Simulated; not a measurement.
# Charge state −2 of V_Al in AlN (F-43m), part 2 of 2

Aim: the structure, spin and electronic states of V_Al in AlN (F-43m) with charge −2. The model is a cell of 54 host atoms with 1 Al taken out.

Plane-wave PAW DFT, r2SCAN; relaxation and single points of a defect supercell at fixed charge in a uniform background.

So far: Starting point; Geometry, r2SCAN.

**3. Single point**

Level of this step: plane-wave PAW DFT, r2SCAN; single point of a charged defect supercell on the structure relaxed with r2SCAN; PAW set soft_1.

The relaxed structure is kept and the sampling changed to a 2×2×2 shifted mesh. This run also reports how far each state near the gap is spread, and the spin density at the nuclei.

The sampling is now a 2×2×2 shifted mesh.

qm2_M3.point/input.yaml

```yaml
crystal:
  checkpoint: "../qm2_M3.relax.run"
  host: checkpoint
total_charge: -2
basis:
  ecutwfc: 500
  xc_grid: 2
hamiltonian:
  xc: r2scan
  pseudopotentials: { kind: paw, paw: { folder: soft_1 } }
kpoints:
  mp_grid: { grid: [2, 2, 2], shift: [0.5, 0.5, 0.5] }
magnetization:
  spin_polarized: true
  initial_magnetization: 3
  spin_locking: { lock_magnetization: hard }
scf:
  occupations: { method: fermi_dirac, width: 0.01 }
  max_iter: 60
output:
  forces: true
  eigenvalues: true
  charged_corrections:
    epsilon: 4.64
    static_epsilon: 8.51
    defect_position: [0.333333, 0.666667, 0.666667]
  eigenstates: { localisation: true }
  populations: true
  efg: {}
  band_densities: [{ bands: [v1, v1] }, { bands: [c1, c1] }]
  write_density: true
  write_potential: true
  volumetric_format: npy
checkpoint:
  read: "../qm2_M3.relax.run"
  write: "../qm2_M3.point.run"
  compress: false
  write_wavefunctions: false
  write_every: 100000
```

On the command line:

```console
$ dft run input.yaml --threads 8 --pin off --max-ram 15073MiB --backend cpu --events-out ev --progress --plain --runs-dir out
```

Numbers of over 12 decimals in the logs are rounded to 6 here.

Output:

```text
[...]
crystal.checkpoint: the structure is that of <dir>, a `relax` run, at its step 13: its result, under r2scan at a charge of -2 e; 53 atoms read, 0 with a starting moment; crystal.structure_sha256 for this input is
[...]
Crystal: 53 atoms, lattice volume = 513.928 Å³
Basis set: ecut = 500 eV, 13107 PW (Γ), exchange–correlation on 144×144×144 points (8 copies of the dense FFT grid, shifted against one another)
Bands: 162, of which v1, the nominal top of the filled ones, is band 108 counted from 1 (107 counted from 0)
Symmetry: 1 space group operations
[...]
k-points: 4 of 8 (time reversal used)
[...]
Stability of the state it starts from, as read at its close in the collinear treatment: not read, because the mixer in use, unlike msr1, does not test its closes by its own steps (another_mixer); its run was given moments
Starting moments: Σ|m| = 3 μB on 53 of 53 sites; this step starts from the density that it was given
[...]
SCF iter  14: F=-24493.641108 eV  HF=-24493.641108 eV  |F-HF|=7.39e-9  |Δ(HF+E_count)|=   3.57e-8  Δρ=1.57e-6 (↑1.57e-6 ↓1.51e-6)  dr2=2.99e-8  dr2_τ=4.70e-10  dr2_m=1.03e-9  M=3.000 μB ∫|m|=3.179 μB  ethr=4.65e-11  ⟨swp⟩=22.9  Hψ=10492  notcnv=0
SCF 1 converged in 14 iterations: F = -24493.641108 eV  dr2 = 2.99e-8
[...]
this state was not tested for a lower state beside it, because the mixer in use, unlike msr1, does not test its closes by its own steps (another_mixer; see scf.mixing.algorithm and scf.lower_state_search)
SCF converged after 14 iterations
Magnetization: 3.0000 μB (109.0000 up, 106.0000 down)
Absolute magnetization: 3.1830 μB (∫|ρ↑−ρ↓|, with the PAW one-centre terms)
[...]
Per-site moments (μB) at R_I (Å): [(0.00217233, 0.744529), (6.796188815675734e-5, 0.755228), (0.00205964, 0.747335), [... 50 left out ...]
Free energy (F): -24493.641108 eV
[...]
Internal energy: -24493.641108 eV  (E = F + TS)
E sigma→0 (E₀):  -24493.641108 eV
Entropy (-TS):   -0.000000 eV (-0.000 meV/atom)
Fermi energy:    10.216675 (↑ 11.872858, ↓ 8.818298) eV
[...]
--- Forces (eV/Å), atoms counted from 1 ---
  atom   1  Al     0.15477324     0.07874557    -0.07280281
  atom   2  N     -0.08222995    -0.06203838    -0.04507862
  [... 15 atoms left out ...]
  atom  18  N     -0.06613302     0.05365230     0.07527035
  [... 2 atoms left out ...]
  atom  21  Al    -0.30336838     0.11553011     0.02796610
  [... 1 atom left out ...]
  atom  23  Al     0.19262947    -0.38503191     0.36119665
  [... 1 atom left out ...]
  atom  25  Al    -0.17338421     0.06690280    -0.03103390
  [... 4 atoms left out ...]
  atom  30  N      0.05476376    -0.06660010     0.07517309
  atom  31  Al     0.33630715     0.33804610    -0.41724942
  [... 2 atoms left out ...]
  atom  34  N      0.13256178     0.13964824    -0.01391872
  atom  35  N     -0.20060711    -0.19931199    -0.15616730
  [... 14 atoms left out ...]
  atom  50  Al     0.11711095    -0.30482563     0.02886698
  [... 1 atom left out ...]
  atom  52  Al    -0.38548869     0.19309667     0.36131564
  [... 1 atom left out ...]
  max |Σ_I F_I| component: 5.72e-3 eV/Å
--- PAW observables at the nuclei: V_zz in 10²¹ V/m², potentials from the cell's mean, atoms counted from 1 ---
  [... 34 lines on atoms farther from the defect left out ...]
  atom  18  N  V_zz =    +7.648890   η = 0.0822   by run symmetry: allowed
            electrostatic potential = -517.411122 V   contact ρ = 1413.336017 e/Å³   contact ρ_s (e/Å³): all electrons +0.798295, valence +1.482555
  [... 4 lines on atoms farther from the defect left out ...]
  atom  21  Al V_zz =    -1.632280   η = 0.6869   by run symmetry: allowed
[...]
atom  23  Al V_zz =    -2.278680   η = 0.3604   by run symmetry: allowed
[...]
atom  25  Al V_zz =    +1.042597   η = 0.9271   by run symmetry: allowed
[...]
atom  30  N  V_zz =    +7.654571   η = 0.0822   by run symmetry: allowed
[...]
atom  31  Al V_zz =    -2.318879   η = 0.0353   by run symmetry: allowed
[...]
atom  34  N  V_zz =    +2.950789   η = 0.0655   by run symmetry: allowed
[...]
atom  35  N  V_zz =    +2.077153   η = 0.0871   by run symmetry: allowed
[...]
atom  50  Al V_zz =    -1.632787   η = 0.6884   by run symmetry: allowed
[...]
atom  52  Al V_zz =    -2.279676   η = 0.3608   by run symmetry: allowed
[...]
--- Charged-cell corrections in eV (Makov–Payne, q = -2.000 e, ε = 4.640 of the electrons, 8.510 with the ions) ---
[...]
E_corr1          = +2.238048  (monopole, q²α_M/2εL)
  F Makov-Payne    = n/a  (the rows are of the electrons' constant alone; dft place-levels tells what screens the charge)
[...]
--- Band table (eV; the first three rows and the last of 8) ---
[...]
[... further k-points left out ...]
--- Löwdin populations: 53 sites ---
  site symbol       q [e]    m [muB]
     0     Al      1.8735     0.0205
     1      N      6.1003     0.0013
  [... 15 atoms left out ...]
    17      N      5.8390     0.6875
  [... 2 atoms left out ...]
    20     Al      1.8840     0.0053
  [... 1 atom left out ...]
    22     Al      1.8836     0.0093
  [... 1 atom left out ...]
    24     Al      1.8810    -0.0098
  [... 4 atoms left out ...]
    29      N      5.8388     0.6880
    30     Al      1.8854     0.0012
  [... 2 atoms left out ...]
    33      N      6.0053     0.3121
    34      N      6.0448     0.2218
  [... 14 atoms left out ...]
    49     Al      1.8840     0.0053
  [... 1 atom left out ...]
    51     Al      1.8836     0.0093
  [... 1 atom left out ...]
  spilling = 0.009022 (of n_electrons = 215.000000)
--- Band densities, each state counted as filled ---
  window                                       electrons  max residual (eV)  cut levels
  bands: [v1, v1]                    1.000000 + 1.000000             1.7e-4           0
  bands: [c1, c1]                    1.000000 + 1.000000             1.5e-4           0
```

It took 2 min on 8 threads of Arm Neoverse N1, shared host; peak memory 4.2 GiB; 13 min of CPU time.

Under r2SCAN at a 2×2×2 shifted mesh the largest force component on this structure is 0.48 eV/Å, so it isn't at rest in these settings.

States next to the filling edge at the first k-point, on the run's own zero (eigenstates.tsv). The participation number counts the atoms that a state is spread over, of 53; bands count from 0.

```
spin  band  energy (eV)  occupation  participation  largest share on  share
down   100        7.086        1.00           22.2               N35   0.09
down   101        7.088        1.00           18.6               N35   0.14
down   102        7.134        1.00           15.9               N34   0.17
down   103        7.178        1.00           26.4               N35   0.10
down   104        7.201        1.00           23.1               N34   0.12
down   105        8.659        1.00            4.0               N35   0.46
down   106        9.310        0.00            5.1               N34   0.34
down   107        9.564        0.00            3.7               N30   0.36
down   108       12.594        0.00           40.9              Al46   0.05
down   109       12.789        0.00           47.7              Al38   0.03
down   110       12.816        0.00           47.4              Al38   0.03
  up   103        7.072        1.00           23.5               N35   0.11
  up   104        7.100        1.00           23.0               N35   0.12
  up   105        7.511        1.00            7.3               N30   0.23
  up   106        7.734        1.00            4.6               N35   0.43
  up   107        8.082        1.00            3.6               N34   0.49
  up   108       11.456        1.00           16.4              Al46   0.11
  up   109       12.689        0.00           47.3              Al19   0.03
  up   110       12.744        0.00           47.6              Al38   0.03
  up   111       13.074        0.00           45.8              Al38   0.05
  up   112       13.488        0.00           48.6              Al40   0.03
  up   113       13.524        0.00           45.8              Al48   0.03
```

Under r2SCAN at the first k-point of a 2×2×2 shifted mesh, the highest filled state is spin up, spread over 16 of 53 atoms, and the lowest empty one, 2.15 eV below it, is spin down, spread over 5 of 53 atoms.

Löwdin populations of the atoms near the centre, and their excess over far atoms of the same element, which can also hold differences between inequivalent host sites (the log counts sites from 0):

```
atom  distance from the centre (Å)  electrons  excess
 N35                          1.88      6.045  -0.050
 N34                          1.92      6.005  -0.090
 N30                          2.02      5.839  -0.256
 N18                          2.02      5.839  -0.256
Al52                          2.93      1.884   0.002
Al23                          2.93      1.884   0.002
Al31                          2.95      1.885   0.003
Al50                          2.96      1.884   0.002
```

The largest moments in the atoms' spheres: N30 0.46, N18 0.45, N34 0.21, N35 0.15, N41 0.07, N20 0.04 μB.

Isotropic hyperfine couplings from the contact spin densities (Fermi contact term with core polarisation, no dipolar part), the largest:

```
atom  isotope  distance from the centre (Å)  contact spin density (e/Å³)  A (MHz)
 N18      14N                          2.02                        0.798     12.7
 N30      14N                          2.02                        0.798     12.7
Al25     27Al                          2.98                       -0.140     -8.1
Al13     27Al                          2.98                       -0.140     -8.1
 N34      14N                          1.92                        0.466      7.4
Al29     27Al                          3.00                       -0.129     -7.4
Al17     27Al                          3.00                       -0.129     -7.4
 N41      14N                          4.63                        0.444      7.1
 N35      14N                          1.88                        0.357      5.7
 N10      14N                          5.47                        0.289      4.6
```

Spin density in the ac plane at fractional y = 0.667, through the centre, with atoms of Al within 0.45 Å of it.

Values in units of 1e-2 e/Å³, 13 rows by 16 columns, each cell a mean:
```
-0.1  0.0  0.1  0.1  0.1  0.0  0.0  0.1  0.1  0.2  0.1  0.0  0.1  0.0 -0.1  0.1
-0.1  0.0  0.9  0.2  0.0  0.5  0.2  0.3  0.3  0.2  0.2  0.0  0.1  0.0  0.1  0.8
 0.1  2.5  7.6  2.3  0.1  1.0  4.1  1.9  0.4  0.3  0.3  0.5  0.3  0.5  0.0  0.5
-0.4  0.9  7.1  4.1  0.5  0.0  2.2  3.5  0.6  0.1  0.1  0.4  0.3  0.4  0.3  0.0
 0.0  0.0  0.9  1.1  0.2 -0.2  0.0  0.5  0.4  0.1  0.0  0.0  0.2  0.2  0.3  0.1
 0.1  0.0  0.1  0.0  0.0  0.7  1.4  0.7  0.2  0.1  0.1  0.0  0.1  0.2  0.2  0.2
 0.1  0.0  0.1  0.1  0.1  1.4  6.2  5.2  0.9  0.1  0.1  0.0  0.0  0.1  0.1  0.2
 0.1  0.0  0.0  0.0  0.0  0.1  1.1  2.0  0.4  0.0  0.0  0.0  0.1  0.0  0.0  0.1
 0.0  0.1  0.1  0.1  0.0  0.0  0.0  0.3  0.6  0.2  0.0  0.0  0.1  0.1  0.1  0.0
 0.1  0.2  0.3  0.3  0.2  0.1  0.1  0.1  0.2  0.2  0.2  0.3  0.2  0.2  0.2  0.2
 0.1  0.0  0.1  0.2  0.2  0.1  0.3  0.3  0.1  0.1  0.3  0.7  0.4  0.2  0.2  0.3
 0.1  0.0  0.0  0.0  0.1  0.1  0.2  0.2  0.1  0.1  0.1  0.1  0.2  0.6  0.4  0.2
 0.0  0.0  0.1  0.1  0.0  0.0  0.2  0.3  0.1  0.0  0.0  0.0  0.2  0.6  0.3  0.0
```
Columns run along a (9.0 Å), rows up along c (9.0 Å). Atoms in or near the plane, at fractional coordinates: Al at (0.00, 0.00), Al at (0.00, 0.33), Al at (0.00, 0.66), Al at (0.33, 0.99), Al at (0.33, 0.33), Al at (0.67, 0.00), Al at (0.66, 0.34), Al at (0.66, 0.67).

Electrostatic potential energy in the ac plane at fractional y = 0.667, through the centre, with atoms of Al within 0.45 Å of it. With pseudopotentials it is smooth inside the atoms' cores, unlike the true potential.

Ten even steps from '_' (-6 eV) to '@' (17 eV), each cell a mean:
```
%%**__--****::::%%@@..::****--__**%%--__++**++..--
....__--****++::..::__..++****--__..____==****++..
--::::==**####**==::..==****##**==::..--++**##**++
**++++**##%%%%%%##**====************====**********
**++==**##%%%%%%%%##::__==++==--++**--__--**++====
::====++##%%@@@@@@%%++..::==______--==____==::____
::..==**##%%@@@@@@@@%%**++==__++++..::======....++
@@--..**##%%@@@@@@@@@@%%%%++..**@@##..--****::..%%
@@**__--##%%@@@@@@@@@@@@%%##--__**##::..****++..==
....__--**##%%@@@@@@@@@@%%%%**--__..__..++****==..
--..::==**##%%%%@@@@@@@@%%%%##**==::::==****##**++
**====++******##%%%%##%%%%##********====**********
++==__::++++====****----****==--==++--__--**++--==
..==..__==--____..==--__--==..____::--____==::____
--..--==++::__==++..----====__==**::::======....++
@@--..++**==__**@@**__==**++..++@@%%..--****::..%%
%%**__--****::..##%%..::****==__**%%::__++**++..--
....__--****++::__..__::++##**--....__..++****==..
--::::==**##****==::::==**####**++--::==****##**++
**++==++**********++--++************====**********
++==__::++++====++++..__==**====++**--__--**++====
..==..__====____..==::__::==..____::--____==::____
--..--==++--__----..--======__--++..::====++....++
@@==..++**==__**@@**__==**++..==@@%%..::****--..%%
```
Columns run along a (9.0 Å; values clipped at the 3rd and 97th percentile), rows up along c (9.0 Å). Atoms in or near the plane, at fractional coordinates: Al at (0.00, 0.00), Al at (0.00, 0.33), Al at (0.00, 0.66), Al at (0.33, 0.99), Al at (0.33, 0.33), Al at (0.67, 0.00), Al at (0.66, 0.34), Al at (0.66, 0.67).

Valence density in the ac plane at fractional y = 0.667, through the centre, with atoms of Al within 0.45 Å of it. It is the smooth field of the valence electrons, not physical close to the nuclei.

Values in e/Å³, 13 rows by 16 columns, each cell a mean:
```
0.1 0.1 0.2 0.2 0.1 0.1 0.1 0.2 0.2 0.2 0.1 0.1 0.2 0.2 0.2 0.1
0.5 0.5 0.2 0.1 0.1 0.3 0.6 0.5 0.2 0.1 0.2 0.5 0.5 0.2 0.1 0.2
0.6 0.9 0.5 0.1 0.1 0.2 0.9 1.2 0.6 0.2 0.2 0.8 1.3 0.8 0.3 0.2
0.2 0.5 0.4 0.1 0.0 0.1 0.3 0.7 0.7 0.3 0.1 0.4 0.9 0.9 0.4 0.1
0.1 0.1 0.2 0.1 0.0 0.0 0.1 0.1 0.2 0.2 0.1 0.1 0.2 0.3 0.2 0.1
0.3 0.4 0.2 0.1 0.1 0.1 0.1 0.1 0.1 0.1 0.2 0.4 0.3 0.1 0.1 0.2
0.6 1.1 0.7 0.2 0.1 0.3 0.7 0.7 0.3 0.1 0.3 0.8 1.1 0.5 0.2 0.2
0.4 1.0 1.1 0.5 0.2 0.2 0.8 1.2 0.8 0.2 0.1 0.5 1.1 1.0 0.4 0.1
0.1 0.3 0.4 0.4 0.2 0.1 0.2 0.5 0.5 0.3 0.1 0.1 0.3 0.4 0.3 0.1
0.2 0.2 0.2 0.1 0.1 0.2 0.2 0.2 0.1 0.1 0.2 0.2 0.2 0.1 0.1 0.2
0.5 0.8 0.5 0.2 0.1 0.4 0.8 0.6 0.2 0.1 0.3 0.7 0.8 0.3 0.1 0.2
0.5 1.1 1.1 0.5 0.2 0.3 0.9 1.3 0.7 0.2 0.2 0.7 1.3 0.9 0.3 0.2
0.1 0.4 0.6 0.5 0.2 0.1 0.3 0.6 0.6 0.3 0.1 0.2 0.6 0.6 0.4 0.1
```
Columns run along a (9.0 Å), rows up along c (9.0 Å). Atoms in or near the plane, at fractional coordinates: Al at (0.00, 0.00), Al at (0.00, 0.33), Al at (0.00, 0.66), Al at (0.33, 0.99), Al at (0.33, 0.33), Al at (0.67, 0.00), Al at (0.66, 0.34), Al at (0.66, 0.67).

From the caveats of place-levels on the r2SCAN run of this state at a 2×2×2 shifted mesh, each cut to its opening words:

- charge −2 (3 μB): it parts from the run at its places by a charge that spreads by about 2.2 Å along one vector (1.3 Å or more is wide), by its potential at epsilon 4.64, taken [...]
- charge −2 (3 μB): its alignment with the host at atomic sites is doubtful: the mean over the far sites moves by +0.0724 eV from their farther parts to their nearer, more than [...]
- charge −2 (3 μB): the host's ions (past the first shell or, of a walk that freed a part, those that it held) aren't shown at rest: they stand up to 0.139 Å off their sites, 0.22 [...]
- charge −2 (3 μB): its displacements don't fall off away from the defect: farther atoms stand 0.021 Å off the host's places
- charge −2 (3 μB): its moments are held at its close (magnetization.spin_locking), by a field of 1.239 eV a Bohr magneton, and its energy and levels are of the state that this [...]
- charge −2 (3 μB): flagged: stability check not made

**4. Outcome**

| Quantity | Value |
| --- | --- |
| charge | −2 |
| total moment | 3.00 μB, locked in the input |
| energy over the lowest state of this charge, uncorrected | 3.25 eV |
| energy gained in the first finished relaxation of this state as set up | 2.48 eV, from the randomly displaced start |
| largest displacement from the ideal sites | 0.20 Å |
| atoms nearest to the centre | N 1.88, N 1.92, N 2.02, N 2.02, Al 2.93, Al 2.93, Al 2.95, Al 2.96, Al 2.96, Al 2.98, Al 2.98, Al 2.99 Å |
| correction by place-levels, image charge and alignment (r2SCAN) | 1.83 eV |
| highest filled state at the first k-point | spin up, spread over 16 of 53 atoms |
| lowest empty state at the first k-point | 2.15 eV below it, spin down, spread over 5 of 53 atoms |

At charge −2 the cell relaxes by 2.48 eV from its start (a figure that depends in part on that start) in its first finished relaxation; after the last one (r2SCAN) atoms stand up to 0.20 Å from the ideal sites; at the first k-point the highest filled state is spread over 16 of 53 atoms and the lowest empty one lies 2.15 eV below it. place-levels (r2SCAN) holds charge −2 at 1 μB (lowest) and 3 μB (3.16 eV over the lowest), and puts (−1/−2) at 2.52 eV and (−2/−3) at 3.17 eV above the valence top, with a gap of 3.99 eV. Another run of this charge, with another spin or start, lies 3.25 eV lower under r2SCAN at a 2×2×2 shifted mesh, so this is not the ground state. The energy fell by 2.482 eV from the randomly displaced start; against the sites as typed, N30 ends farthest off, by 0.20 Å, once the mean shift is taken out. Keep in mind: the images are only 9.0 Å apart; r2SCAN makes the gap too small and tends to spread out bound carriers; force components of up to 0.48 eV/Å remain in a run at the final settings.

[Logs are printed without paths, hosts, clocks, repeated set-up lines and the standing remarks that a program may print on its own settings, such as how far it seeks lower states.]

[Hosts, paths, dates, database ids (printed as entryN), source tags and the programs' standing remarks are cut or masked in the printed files.]

[A defect's name tells the site on which it was built; relaxed atoms can leave that site.]

[For some hosts the program warned that the k-mesh of the response run may be too coarse for force constants and the static dielectric constant; such warnings are not shown here.]
